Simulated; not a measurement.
# Charge state −1 of Mg_i (8-fold void) in MgO (Fm-3m), part 3 of 3

Wanted: the geometry of Mg_i (8-fold void) at charge −1 in MgO (Fm-3m), and the states that it brings. We take a cell of 54 host atoms with 1 Mg put in.

Plane-wave PAW DFT, r2SCAN; relaxation and single points of a defect supercell at fixed charge in a uniform background.

So far. Step 3 (Single point on the relaxed structure): The atoms' spheres hold 0.43 of the 1 μB, none over 0.02 μB.

## 4. A twin run

Level of this step: plane-wave PAW DFT, r2SCAN; relaxation of a defect supercell at fixed charge, one choice changed; PAW set soft_1.

The first relaxation is repeated from another random start, with a change in its input.

qm1_M1.try0/input.yaml

```yaml
crystal:
  lattice:
    - [0.0, 2.10374764, 2.10374764]
    - [2.10374764, 0.0, 2.10374764]
    - [2.10374764, 2.10374764, 0.0]
  atoms:
    - { symbol: Mg, position: [0.0, 0.0, 0.0] }
    - { symbol: O, position: [0.5, 0.5, 0.5] }
  supercell: [3, 3, 3]
  defects: [{ interstitial: { symbol: Mg, position: [0.25, 0.25, 0.916667] } }]
total_charge: -1
basis:
  ecutwfc: 500
  xc_grid: 2
hamiltonian:
  xc: r2scan
  pseudopotentials: { kind: paw, paw: { folder: soft_1 } }
kpoints:
  mp_grid: { grid: [1, 1, 1], shift: [0.25, 0.25, 0.25] }
magnetization:
  spin_polarized: true
  initial_magnetization: 3
  spin_locking: { lock_magnetization: hard }
scf:
  occupations: { method: fixed }
  max_iter: 80
output:
  forces: true
  charged_corrections:
    epsilon: 3.24
    static_epsilon: 10.37
    defect_position: [0.25, 0.25, 0.916667]
relax:
  f_tol: 0.02
  max_steps: 40
  random_displacement: { amplitude: 0.05, seed: 1203 }
```

Command:

```bash
dft run input.yaml --threads 4 --pin off --max-ram 7536MiB --backend cpu --events-out ev --progress --plain --runs-dir out
```

Numbers of over 12 decimals in the logs are rounded to 6 here.

Output:

```text
[...]
Crystal: 55 atoms, lattice volume = 502.776 Å³
Basis set: ecut = 500 eV, 12675 PW (Γ), exchange–correlation on 144×144×144 points (8 copies of the dense FFT grid, shifted against one another)
Bands: 278, of which v1, the nominal top of the filled ones, is band 222 counted from 1 (221 counted from 0)
Symmetry: 1 space group operations
k-points: 1
[...]
Starting moments: Σ|m| = 3 μB on 55 of 55 sites
[...]
SCF iter   1: F=—  HF=-69330.735922 eV  |F-HF|=—  |Δ(HF+E_count)|=         —  Δρ=4.23e-2 (↑3.28e-2 ↓4.23e-2)  dr2=1.84e1  dr2_τ=5.19e-1  dr2_m=3.30e-1  M=3.000 μB ∫|m|=3.003 μB  β_m=1.20  ethr=3.10e-3  ⟨swp⟩=5.0  Hψ=1826  notcnv=0  defer=104
[...]
SCF iter  16: F=-69340.520043 eV  HF=-69340.520043 eV  |F-HF|=3.94e-7  |Δ(HF+E_count)|=   3.07e-6  Δρ=1.13e-5 (↑1.13e-5 ↓1.13e-5)  dr2=1.75e-6  dr2_τ=2.86e-8  dr2_m=4.73e-8  M=3.000 μB ∫|m|=3.072 μB  ethr=1.24e-9  ⟨swp⟩=3.5  Hψ=1415  notcnv=0
SCF 1 converged in 16 iterations: F = -69340.520043 eV  dr2 = 1.75e-6
[...]
relax step   1: F+E_penalty+E_count = -69340.52004300 eV  Δ(F+E_penalty+E_count) = +0.000e0 eV  max|allowed force component| = 7.646e0 eV/Å  Δτ_max = 0.0000 Å  (16 SCF iters, dr2 threshold 1.00e-5 eV, accepted)
[...]
relax step   2: F+E_penalty+E_count = -69346.38452072 eV  Δ(F+E_penalty+E_count) = -5.864e0 eV  max|allowed force component| = 4.667e0 eV/Å  Δτ_max = 0.1597 Å  (8 SCF iters, dr2 threshold 1.00e-4 eV, accepted)
[...]
relax step   5: F+E_penalty+E_count = -69351.60528471 eV  Δ(F+E_penalty+E_count) = -1.918e-1 eV  max|allowed force component| = 1.831e0 eV/Å  Δτ_max = 0.1924 Å  (8 SCF iters, dr2 threshold 1.00e-4 eV, accepted)
[...]
relax step  10: F+E_penalty+E_count = -69352.27180811 eV  Δ(F+E_penalty+E_count) = -3.557e-2 eV  max|allowed force component| = 1.279e-1 eV/Å  Δτ_max = 0.0976 Å  (11 SCF iters, accepted)
[...]
relax step  15: F+E_penalty+E_count = -69352.31347362 eV  Δ(F+E_penalty+E_count) = +3.344e-4 eV  max|allowed force component| = 1.167e-1 eV/Å  Δτ_max = 0.0138 Å  (8 SCF iters, dr2 threshold 7.87e-7 eV, rejected (line search))
[...]
relax step  18: F+E_penalty+E_count = -69352.31553680 eV  Δ(F+E_penalty+E_count) = -3.956e-4 eV  max|allowed force component| = 1.309e-2 eV/Å  Δτ_max = 0.0050 Å  (9 SCF iters, accepted)
NSCF: frozen V_eff on 1 k-points
[...]
SCF 19 converged in 2 iterations: F = -69352.315537 eV  dr2 = 1.68e-8
[...]
SCF converged after 2 iterations
[...]
Magnetization: 3.0000 μB (223.0000 up, 220.0000 down)
Absolute magnetization: 3.0794 μB (∫|ρ↑−ρ↓|, with the PAW one-centre terms)
[...]
Per-site moments (μB) at R_I (Å): [(0.00433911, 0.821582), (0.094590, 0.789773), (0.013099, 0.870301), [... 52 left out ...]
Free energy (F): -69352.315537 eV
[...]
Internal energy: -69352.315537 eV  (E = F + TS)
E sigma→0 (E₀):  -69352.315537 eV
Fermi energy:    14.140109 (↑ 14.480947, ↓ 8.038893) eV
[...]
--- Forces (eV/Å), atoms counted from 1 ---
  atom   1  Mg    -0.00266840     0.00170176     0.00746123
  atom   2  O      0.00164238     0.00640694     0.00045766
  [... 3 atoms left out ...]
  atom   6  O      0.00153377    -0.00446296    -0.00215941
  atom   7  Mg    -0.00639600     0.00060914     0.00367292
  atom   8  O      0.00521488     0.00113641     0.00206774
  [... 3 atoms left out ...]
  atom  12  O      0.00545930    -0.00282573     0.00798595
  [... 6 atoms left out ...]
  atom  19  Mg    -0.00013819    -0.00323049     0.00286249
  [... 4 atoms left out ...]
  atom  24  O      0.00086255    -0.00210252     0.00087054
  atom  25  Mg    -0.00367387    -0.00213904    -0.00191788
  [... 3 atoms left out ...]
  atom  29  Mg     0.00042618    -0.00307539    -0.00316575
  [... 25 atoms left out ...]
  atom  55  Mg    -0.00216246     0.00163016    -0.00175531
  max |Σ_I F_I| component: 2.30e-2 eV/Å
--- Charged-cell corrections in eV (Makov–Payne, q = -1.000 e, ε = 10.370) ---
[...]
E_corr1          = +0.252188  (monopole, q²α_M/2εL)
[...]
--- Band table (eV) ---
[...]
--- Relaxed structure (18 steps of the walk, 15 accepted, 0 SCFs on fresh bases) ---
  F+E_penalty+E_count = -69352.31553680 eV   max|allowed force component| = 1.309e-2 eV/Å
  atoms:
    - { symbol: Mg, position: [0.002890, -0.004274, -0.000105] }
    - { symbol: O, position: [0.208435, 0.144238, 0.164986] }
    [... 3 atoms left out ...]
    - { symbol: O, position: [0.189929, 0.121136, 0.837837] }
    - { symbol: Mg, position: [-0.119249, 0.373420, 0.041001] }
    - { symbol: O, position: [0.170821, 0.499016, 0.166721] }
    [... 3 atoms left out ...]
    - { symbol: O, position: [0.189770, 0.517993, 0.834604] }
    [... 6 atoms left out ...]
    - { symbol: Mg, position: [0.350894, -0.032046, 0.005959] }
    [... 4 atoms left out ...]
    - { symbol: O, position: [0.486597, 0.174901, 0.830221] }
    - { symbol: Mg, position: [0.351015, 0.341596, 0.005442] }
    [... 3 atoms left out ...]
    - { symbol: Mg, position: [0.355079, 0.345375, 0.622676] }
    [... 25 atoms left out ...]
    - { symbol: Mg, position: [0.182297, 0.278080, 0.927243] }
```

Run time: 9 min. Hardware: 4 threads of Intel Xeon Platinum 8259CL at 2.50GHz (Skylake/Cascade Lake), shared host; peak memory 2.3 GiB.

The change under test: higher spin. Keys that steer the run, such as step limits, occupations and the start, can differ too, as the input shows.

Relaxation path:

```
step  energy less that of the first step (eV)  largest force component (eV/Å)
   1                                   0.0000                          7.6464
   2                                  -5.8645                          4.6674
   3                                  -9.7280                          1.6320
   4                                 -10.8934                          1.4835
   5                                 -11.0852                          1.8312
   6                                 -11.4884                          0.8306
   7                                 -11.6527                          0.4311
   8                                 -11.7162                          0.1669
   9                                 -11.6541                          0.4202
  10                                 -11.7518                          0.1279
  11                                 -11.7582                          0.2348
  12                                 -11.7822                          0.1004
  13                                 -11.7871                          0.1955
  14                                 -11.7938                          0.0741
  15                                 -11.7934                          0.1167
  16                                 -11.7951                          0.0397
  17                                 -11.7936                          0.0656
  18                                 -11.7955                          0.0131
```

Relaxation steps 9, 15, 17 were tried and not accepted.

The atoms that moved most (Å, from the sites as typed, ahead of the random displacement, the mean shift of all atoms taken out):

```
atom      dx      dy      dz  length
 Mg7   0.518  -0.493  -0.508   0.877
Mg55   0.250  -0.360  -0.258   0.509
  O6  -0.253   0.176  -0.149   0.342
 O12   0.128   0.155   0.251   0.322
Mg29  -0.195  -0.139   0.205   0.316
  O2  -0.146   0.254   0.114   0.314
Mg19  -0.158   0.149  -0.100   0.239
Mg25   0.093   0.147   0.156   0.233
```

With the change (higher spin) the relaxation ends 1.353 eV above the first.

From the caveats of place-levels on the r2SCAN run of this state at a 2×2×2 shifted mesh, each cut to its opening words:

- charge −1 (1 μB): how wide its charge is, is not read beside other atoms or cores, and a band state would take no correction
- charge −1 (1 μB): a band-filling correction moves a carrier to the host's band edge, which changes its energy by -1.156 eV
- charge −1 (1 μB): its alignment with the host at atomic sites is doubtful: a part of the defect, Mg at [0.3816, 0.3820, 0.5203], stands 2.89 Å off the defect's place or the [...]
- charge −1 (1 μB): its alignment with the host at atomic sites is doubtful: the mean over the far sites moves by -0.2166 eV from their farther parts to their nearer, more than [...]
- charge −1 (1 μB): the host's ions (past the first shell or, of a walk that freed a part, those that it held) aren't shown at rest: they stand up to 0.212 Å off their sites, 1.83 [...]
- charge −1 (1 μB): its displacements don't fall off away from the defect: farther atoms stand 0.036 Å off the host's places
- charge −1 (1 μB): its moments are held at its close (magnetization.spin_locking), by a field of 0.071 eV a Bohr magneton, and its energy and levels are of the state that this [...]
- charge −1 (1 μB): flagged: stability check not made

The relaxation ends 214 meV an atom lower than the displaced start, with a largest force component of 0.013 eV/Å.

## 5. What came out

```json
{
  "charge": "−1",
  "total moment": "1.00 μB, locked in the input",
  "energy gained in the first finished relaxation of this state as set up": "9.11 eV, from the start as set up",
  "largest displacement from the places given at the start": "1.07 Å",
  "neighbours of Mg55": "O 1.87, O 1.87, O 1.88, Mg 2.21, Mg 2.36, Mg 2.36, Mg 2.36 Å",
  "states at the filling edge": "highest filled above lowest empty"
}
```

What this shows: At charge −1 the cell relaxes by 9.11 eV from its start (a figure that depends in part on that start) in its first finished relaxation; after the last one (r2SCAN) atoms stand up to 1.07 Å from the places given at the start. place-levels (r2SCAN) holds charge −1 at 1 μB, and puts (0/−1) at 5.68 eV (with band filling) (no change of the lowest state) above the valence top, with a gap of 5.68 eV. The energy fell by 9.110 eV from the randomly displaced start; against the sites as typed, Mg29 ends farthest off, by 1.07 Å, once the mean shift is taken out. Mg55 ends 0.68 Å from where it was put, so the defect's name tells the start alone. Against a neutral run at the same places, place-levels reads the difference in charge as wide (3.29 Å where it is widest against the cell, wide from 1.26 Å); the carrier so read can be that of either run. Under r2SCAN at a 2×2×2 shifted mesh, the highest filled level lies above the lowest empty one, over k-points or spin channels, under a smearing of 0.01 eV. Under r2SCAN at a 2×2×2 shifted mesh, the place-levels run that reads this state adds a band-filling term of -1.16 eV, which it does where it finds carriers beyond a band edge of the host. Under r2SCAN the spin or a carrier reads as spread out; as far as it is, those hyperfine couplings shrink as the cell grows and aren't those of a centre alone. With the change (higher spin) the relaxation ends 1.353 eV above the first. What this leaves open: the images are only 8.9 Å apart; r2SCAN makes the gap too small and tends to spread out bound carriers; force components of up to 0.53 eV/Å remain in a run at the final settings.

[Logs are printed without paths, hosts, clocks, repeated set-up lines and the standing remarks that a program may print on its own settings, such as how far it seeks lower states.]

[Hosts, paths, dates, database ids (printed as entryN), source tags and the programs' standing remarks are cut or masked in the printed files.]

[A defect's name tells the site on which it was built; relaxed atoms can leave that site.]

[For some hosts the program warned that the k-mesh of the response run may be too coarse for force constants and the static dielectric constant; such warnings are not shown here.]
